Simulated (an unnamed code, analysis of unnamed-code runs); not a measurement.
# Bromine-vacancy migration in LaBr₃: onset temperature and anneal time from a computed barrier

Lanthanum bromide, doped with cerium, is a scintillator, and a missing bromide ion in it can trap electrons that should have produced light. Whether such vacancies stay where growth or irradiation left them, or wander until they meet a dopant or a surface, depends on how fast they hop. Two numbers are wanted for the vacancy in charge state +1: the temperature at which it becomes mobile, and the time an anneal needs to move it over a device-scale distance. A third question is how far both depend on the density functional behind the barrier. The first attempt at the onset temperature below contains an error, which is found and corrected before the result is used.

## From a barrier to a rate

Harmonic transition-state theory gives the rate of a hop through one particular exit as

Γ = ν exp(−E_b/k_BT).

It treats the ions as classical, the vibrations as harmonic, and every crossing of the saddle as a completed hop. Migration entropy enters only through ν, and zero-point energy is left out.

The defect is called mobile when Γ reaches a chosen rate Γ₀. Taking the logarithm and solving for the temperature gives

T₀ = E_b/[k_B log(ν/Γ₀)].

| quantity | symbol | value | unit | origin |
| --- | --- | --- | --- | --- |
| migration barrier out of the lower site | E_b | 0.4051 | eV | computed [1] |
| distance between the two lattice sites, the vacancy's step | a | 3.542 | Å | from the relaxed host cell |
| attempt frequency | ν | 10 | THz | assumed value |
| hop rate that defines 'mobile' | Γ_0 | 1 | 1/s | chosen condition |
| distance to be covered | L | 100 | nm | chosen condition |
| anneal temperature | T | 200 | K | chosen condition |
| the barrier at the first functional on a denser k-point mesh | E_b^mesh | 0.4062 | eV | computed [2] |

[1] Computed: unnamed code, plane-wave PAW DFT, PBEsol; nudged elastic band between two relaxed defect structures at fixed charge in a uniform background.

[2] Computed: unnamed-code runs, post-processed, barrier from PBEsol single points on the PBEsol path.

Constants: k_B = 8.6173×10⁻⁵ eV/K.

## The onset temperature, first attempt

With ν = 10 THz = 10 × 10¹² 1/s and Γ₀ = 1 1/s, the ratio ν/Γ₀ is 10¹³, and its logarithm is 13:

T₀ = 0.4051 eV / (8.6173×10⁻⁵ eV/K × 13) = 361.6 K.

The vacancy would then be frozen in at room temperature.

The definition of T₀ offers a check: put back into the rate law, this temperature must return one hop per second. At 361.6 K the ratio E_b/k_BT is 13, and e⁻¹³ is roughly 2×10⁻⁶. Multiplied by 10¹³ 1/s, this gives some 2×10⁷ hops per second, far above Γ₀.

## The fault and its repair

The rate law contains a power of e, so only the natural logarithm inverts it. The value 13 is the decadic logarithm of 10¹³; the natural one is about 30. The formula should read

T₀ = E_b/[k_B ln(ν/Γ₀)],

and the corrected step is

T₀ = 0.4051 eV / (8.6173×10⁻⁵ eV/K × ln 10¹³) = **157.0 K**.

Now E_b/k_BT₀ is about 30, and e⁻³⁰ times 10¹³ 1/s is about 1 1/s, as required. The conclusion about room temperature is reversed: the vacancy is mobile there.

The attempt frequency is an assumed value, but it enters only through the logarithm. If it were ten times lower, the onset would shift by

δT₀ = 0.4051 eV / (8.6173×10⁻⁵ eV/K × ln 10¹²) − 157.0 K = 13.1 K.

## The anneal time

At the anneal temperature of 200 K, k_BT = 0.01723 eV and the exponent is −23.51. With the exponent kept unrounded in the calculator,

Γ = 10 × 10¹² 1/s × exp[−0.4051/(8.6173×10⁻⁵ × 200)] = 619 1/s.

In an unbiased walk with independent steps, the cross terms between steps average to zero, so the mean square distance after n hops is L² = na². With L = 100 nm = 100 × 10 Å,

n = (L/a)² = (100 × 10/3.542)² = 79700.

On a chain the vacancy has two exits, each with rate Γ, so it hops at the rate 2Γ:

t = n/(2Γ) = 79700/(2 × 619 1/s) = **64.4 s**.

An error δE in the barrier multiplies this time by exp(δE/k_BT). The error that changes it tenfold is

δE₁₀ = k_BT ln 10 = 8.6173×10⁻⁵ eV/K × 200 K × ln 10 = 0.0397 eV.

## Replacing the functional

The reference is another calculation, not a measurement: r²SCAN energies evaluated on the structures of the PBEsol path.

| quantity | this estimate | held against | unit | estimate less reference |
| --- | --- | --- | --- | --- |
| barrier against single points of the higher rung on the same path | 0.4051 | 0.5178 (a) | eV | −0.113 (−22 %) |
| onset temperature, against the same law with that barrier | 157.0 | 200.7 (a) | K | −43.7 (−22 %) |
| anneal time, against the same law with that barrier | 64.4 | 44500 (a) | s | −44400 (factor 0.0014) |

(a) Full calculation: unnamed-code runs, post-processed, barrier from r2SCAN single points on the PBEsol path.

The three rows contain one independent comparison, that of the barriers; the other two pass it through the same formulas. PBEsol lies 0.113 eV below r²SCAN. The onset follows in proportion, while the anneal grows from about a minute to about half a day, because the difference is nearly three times δE₁₀.

Sampling of the Brillouin zone does not explain the gap. A denser mesh changes the PBEsol barrier from 0.4051 to 0.4062 eV, about a hundredth of the difference. The structures are the same on both sides, so the gap comes with the change of functional; the plane-wave cutoff was raised along with it, and its share is not separated here. Neither the minimum nor the saddle was relaxed again in r²SCAN, so relaxation could move the reference barrier either way. Gradient-corrected functionals such as PBEsol often make barriers too low, which fits the direction of the change but does not prove its cause.

## What the chain model leaves out

The straight chain is an idealisation. In the relaxed structures the two sites share two lanthanum neighbours, which exchange roles in the hop, and contacts of this kind join into a zigzag along the c axis of the hexagonal crystal. Each site then has two such exits, as assumed, but the sideways parts of successive hops cancel. Only about 2.2 Å of each step counts along the axis, so covering the same distance takes two to three times as long. Hops of other kinds, with barriers of their own, are not counted.

Real crystals also contain traps. A divalent dopant on a lanthanum site is negatively charged relative to the lattice and attracts this vacancy, which slows its diffusion. Under irradiation, electron–hole recombination at the defect can speed it up.

## The limiting input

Both functionals put the onset well below room temperature, at 157.0 K with PBEsol and 200.7 K with r²SCAN. That the isolated vacancy can hop at room temperature is therefore a fairly safe conclusion; the anneal time at 200 K is known only to within a few powers of ten.

The barrier limits the accuracy. T₀ is proportional to E_b, whereas t grows as exp(E_b/k_BT), so the same barrier error matters less in a warmer anneal. The attempt frequency comes second: t varies as 1/ν, and a tenfold error in ν costs as much as 0.0397 eV in the barrier at 200 K.

Measured cost of this study's runs, whether or not they are used above (unnamed code, La18Br53, 71 atoms), all on 4 threads of Intel Xeon 6975P-C (Granite Rapids), shared host:

| run | level | charge | k-mesh | cutoff | runs | wall time |
| --- | --- | --- | --- | --- | --- | --- |
| relaxation of atoms | PBEsol | +1 | 1×1×1 | 420 eV | 2 | 92 s to 1.9 min each |
| nudged elastic band | PBEsol | +1 | 1×1×1 | 420 eV | 1 | 11 min |
| SCF | PBEsol | +1 | 2×2×2 | 420 eV | 3 | 3 to 3.1 min each |
| SCF | r2SCAN | +1 | 1×1×1 | 500 eV | 3 | 55 to 56 s each |
| SCF | PBEsol | +1 | 1×1×1 | 420 eV | 1 | 55 s |
| relaxation of atoms | PBEsol, spin-polarised | 0 | 1×1×1 | 420 eV | 2 | 5.5 to 5.6 min each |

[Starting structures of one or more of these runs were taken from the Materials Project.]
